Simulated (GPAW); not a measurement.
# The (100) face of bcc Na (8-atom slab): surface electronic structure, part 4 of 5

How far below the vacuum do the levels of the (100) face of bcc Na (8-atom slab) lie, and where along the normal do they sit?

GPAW 26.7.0; DFT, PBEsol, PAW datasets of GPAW, plane waves, scalar-relativistic.

So far, work function, upper face (eV): step 3 (relaxation) 2.66; step 4 (bands by layer) 2.64.

**5. Before relaxation**

The unrelaxed cell shows how much of the result comes from relaxation.

The input, run.py:

```python
import json
import numpy as np
from ase import Atoms
from ase.parallel import paropen
from gpaw import GPAW, PW, FermiDirac, Mixer, MixerDif, setup_paths

setup_paths.insert(0, '.')
atoms = Atoms(['Na', 'Na', 'Na', 'Na', 'Na', 'Na', 'Na', 'Na'],
              cell=[[4.282, 0.0, 0.0], [0.0, 4.282, 0.0], [0.0, 0.0, 27.987]],
              scaled_positions=[[1.0, 1.0, 0.767749], [0.5, 0.5, 0.69125], [1.0, 1.0, 0.61475], [0.5, 0.5, 0.53825], [1.0, 1.0, 0.46175], [0.5, 0.5, 0.38525], [1.0, 1.0, 0.30875], [0.5, 0.5, 0.232251]],
              pbc=(True, True, True))
params = dict(mode=PW(420),
              xc='PBEsol',
              kpts={'size': (10, 10, 1), 'gamma': True},
              occupations=FermiDirac(0.05),
              nbands=-18,
              maxiter=200,
              txt='gs.txt',
              mixer=Mixer(0.05, 8, 80))
atoms.calc = calc = GPAW(**params)
atoms.get_potential_energy()
ef = calc.get_fermi_level()
nk, ns = len(calc.get_ibz_k_points()), calc.get_number_of_spins()
out = dict(free=atoms.get_potential_energy(force_consistent=True), ef=ef, nel=calc.get_number_of_electrons(), cell=atoms.cell[:], frac=atoms.get_scaled_positions(wrap=False),
           eig=[[calc.get_eigenvalues(k, s) for k in range(nk)] for s in range(ns)], forces=atoms.get_forces(apply_constraint=False))
out['v'] = calc.get_electrostatic_potential().mean(axis=(0, 1))
out['site_potential'] = calc.get_atomic_electrostatic_potentials()
dos = calc.dos(shift_fermi_level=False)
e = ef + np.arange(-30, 12, 0.05)
out['e'], out['dos'] = e - ef, dos.raw_dos(e, width=0.15)
kpts = [[0.5, 0.5, 0.0], [0.475, 0.475, 0.0], [0.45, 0.45, 0.0], [0.425, 0.425, 0.0], ..., [0.5, 0.464286, 0.0]]  # list cut here
bands = calc.fixed_density(kpts=kpts, symmetry='off', txt='bands.txt', convergence={'bands': -4})
out['band_e'] = [[bands.get_eigenvalues(k, s) for k in range(len(kpts))] for s in range(ns)]
bands.write('bands.gpw', mode='all')
with paropen('out.json', 'w') as f:
    json.dump(out, f, default=lambda a: a.tolist())
```

Started as:

```bash
$ gpaw-setup -f PBEsol Na > setup.log
$ OMP_NUM_THREADS=1 mpirun -n 4 gpaw python run.py > run.log
```

Output:

```text
__  _  _
 | _ |_)|_||  |
 |__||  | ||/\| - 26.7.0

units:  Angstrom and eV
cores:  4
OpenMP: True

Versions:

Paths:

Git-hashes:

OMP_NUM_THREADS: 1

Environment variables:
  GPAW_CPUPY:          False
  GPAW_DEBUG:          False
  GPAW_MPI_BACKEND:    cgpaw
  GPAW_MPI_OPTIONS:    None
  GPAW_NO_C_EXTENSION: False
  GPAW_NO_GPU_MPI:     False
  GPAW_TRACE:          False
  GPAW_USE_GPUS:       False

Input parameters:
  mode=PW(ecut=420.0),
  kpts=MonkhorstPack(size=(10, 10, 1), gamma=True),
  maxiter=200,
  mixer=Pulay(name='pulay', nmaxold=8, beta=0.05, weight=80, sigma=0.015, g_ss=None),
  nbands=-18,
  occupations=Occupations(name='fermi-dirac', width=0.05, fixmagmom=False),
  xc=XC(name='PBEsol')

Diagonalizing LCAO Hamiltonian
Converting LCAO to pw mode
    .----------.
   /|          |
  / |          |
 *  |          |
 |  |          |
 |  |          |
 |  |          |
 |  |          |
 |  |          |
 |  |          |
 |  |          |
 Na |          |
 |  |   Na     |
 |  |          |
 |  |          |
 |  |          |
 Na |          |
 |  |   Na     |
 |  |          |
 |  |          |
 |  |          |
 Na |          |
 |  |   Na     |
 |  |          |
 |  |          |
 |  |          |
 |  |          |
 Na |          |
 |  |   Na     |
 |  |          |
 |  |          |
 |  |          |
 |  |          |
 |  |          |
 |  .----------.
 | /          /
 |/          /
 *----------*

Atoms  # Å, Bohr magnetons
|   | symbol |        x |        y |         z |    initial magnetic moments |
|---|--------|----------|----------|-----------|-----------------------------|
| 0 |     Na | 4.282000 | 4.282000 | 21.486991 | ( 0.0000,  0.0000,  0.0000) |
| 1 |     Na | 2.141000 | 2.141000 | 19.346014 | ( 0.0000,  0.0000,  0.0000) |
| 2 |     Na | 4.282000 | 4.282000 | 17.205008 | ( 0.0000,  0.0000,  0.0000) |
| 3 |     Na | 2.141000 | 2.141000 | 15.064003 | ( 0.0000,  0.0000,  0.0000) |
| 4 |     Na | 4.282000 | 4.282000 | 12.922997 | ( 0.0000,  0.0000,  0.0000) |
| 5 |     Na | 2.141000 | 2.141000 | 10.781992 | ( 0.0000,  0.0000,  0.0000) |
| 6 |     Na | 4.282000 | 4.282000 |  8.640986 | ( 0.0000,  0.0000,  0.0000) |
| 7 |     Na | 2.141000 | 2.141000 |  6.500009 | ( 0.0000,  0.0000,  0.0000) |

Unit cell  # Å
| periodic |        x |        y |         z |   lengths |    angles |
|----------|----------|----------|-----------|-----------|-----------|
|      yes | 4.282000 | 0.000000 |  0.000000 |  4.282000 | 90.000000 |
|      yes | 0.000000 | 4.282000 |  0.000000 |  4.282000 | 90.000000 |
|      yes | 0.000000 | 0.000000 | 27.987000 | 27.987000 | 90.000000 |

Number of symmetries: 8
Symmetry operations  # r_c * U_cc + t_c -> r_c
|   | kind |            matrix            |
|---|------|------------------------------|
| 0 |  E   |  1, 0, 0,  0, 1, 0,  0, 0, 1 |
| 1 |  σ   |  1, 0, 0,  0,-1, 0,  0, 0, 1 |
| 2 |  σ   |  0, 1, 0,  1, 0, 0,  0, 0, 1 |
| 3 |  C4  |  0, 1, 0, -1, 0, 0,  0, 0, 1 |
| 4 |  C4  |  0,-1, 0,  1, 0, 0,  0, 0, 1 |
| 5 |  σ   |  0,-1, 0, -1, 0, 0,  0, 0, 1 |
| 6 |  σ   | -1, 0, 0,  0, 1, 0,  0, 0, 1 |
| 7 |  C2  | -1, 0, 0,  0,-1, 0,  0, 0, 1 |

BZ-sampling:
  Number of BZ points: 100
  Number of IBZ points: 21

  Monkhorst-Pack size: [10, 10, 1]
  Monkhorst-Pack shift: [0.05, 0.05, 0.0]

K-points  # in reciprocal-cell coordinates
|     |                                coordinates |     weight |
|-----|--------------------------------------------|------------|
|   0 | (  0.00000000,   0.00000000,   0.00000000) | 0.01000000 |
|   1 | (  0.10000000,   0.00000000,   0.00000000) | 0.04000000 |
|   2 | (  0.10000000,   0.10000000,   0.00000000) | 0.04000000 |
|   3 | (  0.20000000,   0.00000000,   0.00000000) | 0.04000000 |
|   4 | (  0.20000000,   0.10000000,   0.00000000) | 0.08000000 |
|   5 | (  0.20000000,   0.20000000,   0.00000000) | 0.04000000 |
|   6 | (  0.30000000,   0.00000000,   0.00000000) | 0.04000000 |
|   7 | (  0.30000000,   0.10000000,   0.00000000) | 0.08000000 |
|   8 | (  0.30000000,   0.20000000,   0.00000000) | 0.08000000 |
|   9 | (  0.30000000,   0.30000000,   0.00000000) | 0.04000000 |
| ... |                                            |            |
|  20 | (  0.50000000,   0.50000000,   0.00000000) | 0.01000000 |

Plane wave coefficients: 10084
Cutoff: 420.0 eV

Spin-components: 1 (collinear spins)
Bands:           46
Projectors:      40
Spin-degeneracy: 2
Datatype:        complex128

  Storage: CPU
  Wave functions: 154_019_040 bytes (38_504_760 per core)
  Projectors: 73_661_280 bytes (18_415_320 per core)

Parallelization:
  kpt:    4
  domain: 1
  band:   1

Density:
  Valence electrons: 56.0
  Components: 1
  Grid points: [ 21  21 135]
  Charge: 0.0  # |e|

Potential:
  Grid points: [ 21  21 135]

species:
  Na:
    name:    Sodium
    Z:       11.0
    valence: 7
    core:    4
    charge:  0.0  # [|e|]
    compensation charges:
      type: gauss
      rc: 0.37  # [Å]
      lmax: 2
    cutoffs:
      filter: 2.17  # [Å]
      core: 2.59  # [Å]
    projectors
    | kind |    occ | energy [eV] | rcut [Å] |
    |------|--------|-------------|----------|
    |   3s |  1.000 |      -2.705 |    1.201 |
    |   2p |  6.000 |     -28.654 |    1.217 |
    |   3p |  0.000 |      -0.730 |    1.217 |
    |    s |        |      24.506 |    1.201 |
    |    d |        |       0.000 |    1.238 |

    Using partial waves for Na as LCAO basis

Reference energy: -35263.860166  # eV

eigensolver:
  PPCG
  Converge bands: occupied
  niter=2

density mixing:
  Pulay-Mixer
  Linear mixing parameters: 0.05
  Old densities: 8
  Fourier metric: weight=80, sigma=0.015

occupation numbers:
  Fermi-Dirac:
    width: 0.0500  # eV

poisson solver:
  ecut: 3360.0  # eV

xc functional:
  name: PBEsol with 2 nearest neighbor stencil

Initialization done in: 3.230 s

convergence criteria:
- Maximum [total energy] change in last 3 cyles: 0.0005 eV / valence electron
- Maximum integral of absolute [dens]ity change: 0.0001 electrons / valence electron
- Maximum integral of absolute [eigenst]ate change: 4e-08 eV^2 / valence electron
maximum number of iterations: 200

SCF iterations
|iter     |     time |      energy | eigst |  dens |
|---------|----------|-------------|-------|-------|
|iter:   1|       0s |  -10.838340 | -0.53 |       |
|iter:   2|       5s |  -10.763440 | -2.32 | -1.52 |
|iter:   3|      10s |  -10.743689 | -3.42 | -1.60 |
|iter:   4|      15s |  -10.700672 | -3.36 | -1.64 |
|iter:   5|      20s |  -10.687495 | -3.54 | -1.83 |
|iter:   6|      25s |  -10.688450c| -3.50 | -2.06 |
|iter:   7|      30s |  -10.688521c| -4.33 | -2.36 |
|iter:   8|      35s |  -10.687051c| -4.50 | -2.43 |
|iter:   9|      40s |  -10.687044c| -5.32 | -2.95 |
|iter:  10|      45s |  -10.686725c| -5.23 | -3.02 |
|iter:  11|      50s |  -10.686726c| -5.62 | -3.48 |
|iter:  12|      55s |  -10.686732c| -6.52 | -4.06c|
|iter:  13|      60s |  -10.686735c| -7.16 | -4.23c|
|iter:  14|      65s |  -10.686735c| -8.09c| -4.73c|

Converged in 14 steps
SCF loop duration: 68.783 s (4.913 s/step)
Energy contributions relative to reference atoms: (reference = -35263.860166)

Energy contributions:
  Kinetic:           6.709810
  Coulomb:          -6.324703
  Zero:             -0.272885
  External:          0.000000
  Xc:              -10.780363
  Entropy:          -0.037188
  Spinorbit:         0.000000
  ----------------------------
  Free energy:     -10.705329
  Extrapolated:    -10.686735

dipole moment: (-16.062862, -16.062862, -0.000220)  # |e|*Ang

Fermi level: -0.907
Eigenvalues  # (at kpt = [0.000, 0.000, 0.000])
| band index |      eig [eV] | occ [0-2] |
|------------|---------------|-----------|
|          0 |       -26.212 |     2.000 |
|        ... |               |           |
|         21 |       -25.780 |     2.000 |
|         22 |       -25.779 |     2.000 |
|         23 |       -25.779 |     2.000 |
|         24 |        -3.958 |     2.000 |
|         25 |        -3.657 |     2.000 |
|         26 |        -3.148 |     2.000 |
|         27 |        -2.469 |     2.000 |
|         28 |        -1.658 |     2.000 |
|         29 |        -0.785 |     0.160 |
|         30 |         0.063 |     0.000 |
|         31 |         0.964 |     0.000 |
|         32 |         1.406 |     0.000 |
|         33 |         2.550 |     0.000 |
|         34 |         2.607 |     0.000 |
|         35 |         3.880 |     0.000 |
|         36 |         3.880 |     0.000 |
|        ... |               |           |
|         45 |         5.500 |     0.000 |

No gap
No difference between direct/indirect transitions

Forces  # eV/Ang
|       x |       y |        z |
|---------|---------|----------|
| 0.00000 | 0.00000 | -0.05331 |  # Na   0
| 0.00000 | 0.00000 | -0.00582 |  # Na   1
| 0.00000 | 0.00000 | -0.00462 |  # Na   2
| 0.00000 | 0.00000 | -0.00081 |  # Na   3
| 0.00000 | 0.00000 |  0.00084 |  # Na   4
| 0.00000 | 0.00000 |  0.00461 |  # Na   5
| 0.00000 | 0.00000 |  0.00580 |  # Na   6
| 0.00000 | 0.00000 |  0.05330 |  # Na   7

Force computation time: 0.652  # s
```

Elapsed: 2.8 min, on 4 MPI ranks of Intel Xeon Platinum 8259CL at 2.50GHz (Skylake/Cascade Lake), shared host; 11 min of CPU time.

Numbers from this step:

```
Fermi energy              : -0.9071 eV
work function, upper face : 2.631 eV
work function, lower face : 2.631 eV
DOS at the Fermi level    : 4.51 states/eV/cell
```

A(k,E), total over k along the path and E. Zero: Fermi level.

Ten even steps from '0' (0.01 eV⁻¹) to '9' (7.92 eV⁻¹), each cell a mean:
```
567444555310002333322332247655
675445554222112343232233324876
876666531112222233322222233588
976654211111111123332333323469
754321111111111113333222333457
232211111111111111333333344542
012211111111111111144444455310
001221111111111111224555531000
000122111111111111123432100000
000012221111111112221000000000
000000222221112222200000000000
000000012222222221000000000000
000000000112221100000000000000
000000000000000000000000000000
000000000000000000000000000000
000000000000000000000000000000
000000000000000000000000000000
000000000000000000000000000000
000000000000000000000000000000
000000000000000000000000000000
000000000000000000000000000000
000000000000000000000000000000
```
Columns: k along the path (Å⁻¹) from 0 to 2.50; rows upwards: E (eV) from -7.7 to 3.07.

Peaks of A(k,E) at the labelled points: for each region the eleven nearest the zero at most, each over 6 % of that point's highest, and the highest may be left out; weight and spread sum the levels within three half widths or 0.3 eV, so near peaks share levels. Peaks of the spectral function, the first 40 of 60 rows:

| point | weight on | E (eV) | A (1/eV) | weight near the peak | rms spread of levels (eV) |
| --- | --- | --- | --- | --- | --- |
| M | total | 1.26 | 8.042 | 10 | 0.281 |
| M | total | 1.54 | 9.04 | 10 | 0.322 |
| M | total | 2.1 | 7.14 | 10 | 0.409 |
| M | total | 2.64 | 5.189 | 8 | 0.373 |
| M | total | 2.96 | 4.556 | 4 | 0.179 |
| M | top | 1.16 | 1.764 | 2.301 | 0.263 |
| M | top | 1.56 | 2.473 | 2.599 | 0.324 |
| M | top | 2.1 | 1.906 | 2.89 | 0.42 |
| M | top | 2.64 | 1.529 | 2.227 | 0.368 |
| M | top | 2.96 | 1.268 | 1.172 | 0.179 |
| M | middle | 0.86 | 2.656 | 2.729 | 0.205 |
| M | middle | 1.26 | 3.236 | 3.809 | 0.288 |
| M | middle | 1.52 | 2.924 | 3.454 | 0.328 |
| M | middle | 2.1 | 2.719 | 3.246 | 0.38 |
| M | middle | 2.62 | 1.565 | 2.654 | 0.358 |
| M | middle | 2.94 | 1.226 | 1.051 | 0.179 |
| Γ | total | -3 | 2.281 | 2 | 0.15 |
| Γ | total | -2.78 | 2.389 | 3 | 0.334 |
| Γ | total | -2.24 | 2.079 | 2 | 0.255 |
| Γ | total | -1.56 | 1.928 | 1 | 0 |
| Γ | total | -0.76 | 1.86 | 1 | 0 |
| Γ | total | 0.12 | 1.847 | 1 | 0 |
| Γ | total | 0.98 | 1.847 | 1 | 0 |
| Γ | total | 1.88 | 2.034 | 2 | 0.221 |
| Γ | total | 2.3 | 2.024 | 2 | 0.221 |
| Γ | top | -2.76 | 0.626 | 0.743 | 0.312 |
| Γ | top | -2.24 | 0.637 | 0.622 | 0.255 |
| Γ | top | -1.56 | 0.514 | 0.262 | 0 |
| Γ | top | -0.76 | 0.528 | 0.283 | 0 |
| Γ | top | 0.12 | 0.612 | 0.339 | 0 |
| Γ | top | 0.96 | 0.579 | 0.318 | 0 |
| Γ | top | 1.88 | 0.583 | 0.474 | 0.211 |
| Γ | top | 2.28 | 0.393 | 0.474 | 0.211 |
| Γ | middle | -3.04 | 1.084 | 0.777 | 0.128 |
| Γ | middle | -2.24 | 0.687 | 0.519 | 0.244 |
| Γ | middle | -1.56 | 0.694 | 0.374 | 0 |
| Γ | middle | -0.76 | 0.456 | 0.234 | 0 |
| Γ | middle | 0.12 | 0.501 | 0.276 | 0 |
| Γ | middle | 0.96 | 0.428 | 0.233 | 0 |
| Γ | middle | 1.88 | 0.375 | 0.307 | 0.215 |

The planar mean, electrostatic potential oscillates, so the rows of the table below give means over windows of 2.18 Å about each position, cut where the curve ends. Its maxima inside the range that stand out by 2 % of the span (Å: eV): 7.6: 0.970, 9.7: 0.935, 11.8: 0.961, 14.0: 0.991, 16.2: 0.961, 18.2: 0.935, 20.4: 0.970. Its minima: 6.5: -1.64, 8.6: -1.46, 10.8: -1.47, 13.0: -1.46, 15.0: -1.46, 17.2: -1.47, 19.4: -1.46, 21.5: -1.64.

From the Fermi level. Planar mean, electrostatic potential against z; means over each step:

| z (Å) | planar mean, electrostatic potential (eV) |
| --- | --- |
| 1.09 | 2.63 |
| 3.27 | 2.58 |
| 5.45 | 0.939 |
| 7.63 | -0.145 |
| 9.81 | -0.130 |
| 11.99 | -0.110 |
| 14.17 | -0.0929 |
| 16.35 | -0.107 |
| 18.53 | -0.122 |
| 20.71 | -0.162 |
| 22.89 | 1.56 |
| 25.07 | 2.60 |
| 27.25 | 2.63 |

DOS against E, zero at the Fermi level; read off at these points:

E (eV), DOS (states/eV/cell) and a bar:
```
    -4.35       0.00 
    -4.15       0.00 
    -3.95       0.00 
    -3.75       0.00 
    -3.55       0.00 
    -3.35       0.00 
    -3.15       0.13 
    -2.95       0.64 ##
    -2.75       1.16 ####
    -2.55       1.32 #####
    -2.35       1.83 #######
    -2.15       1.95 #######
    -1.95       2.44 #########
    -1.75       2.09 ########
    -1.55       2.84 ###########
    -1.35       3.20 ############
    -1.15       2.70 ##########
    -0.95       3.13 ############
    -0.75       4.12 ################
    -0.65       4.30 ################
    -0.45       2.96 ###########
    -0.25       3.95 ###############
    -0.05       4.60 #################
     0.15       4.18 ################
     0.35       4.27 ################
     0.55       5.68 #####################
     0.75       4.38 #################
     0.95       4.99 ###################
     1.15       5.39 ####################
     1.35       6.20 #######################
     1.55       5.07 ###################
     1.75       5.26 ####################
     1.95       5.42 #####################
     2.15       7.09 ###########################
     2.35       7.31 ############################
     2.45       7.31 ############################
     2.55       6.40 ########################
     2.75       6.64 #########################
     2.95       6.77 ##########################
     3.15       7.93 ##############################
```

Side by side:

| quantity | this run | base run | difference |
| --- | --- | --- | --- |
| work function, upper face (eV) | 2.6305 | 2.6392 | -0.00870 |
| work function, lower face (eV) | 2.6305 | 2.6392 | -0.00870 |
| DOS at the Fermi level (states/eV/cell) | 4.51 | 4.442 | 0.0680 |

(Continued in part 5 of 5.)

[Logs are printed without paths, hosts, clocks, repeated set-up lines and the standing remarks that a program may print on its own settings, such as how far it seeks lower states.]

[Hosts, paths, dates, database ids (printed as entryN), source tags and the programs' standing remarks are cut or masked in the printed files.]

[Maps of the electrostatic potential energy from the unnamed code leave out the sawtooth potential of an applied field or a dipole correction, so their vacuum need not be flat; work functions include it.]
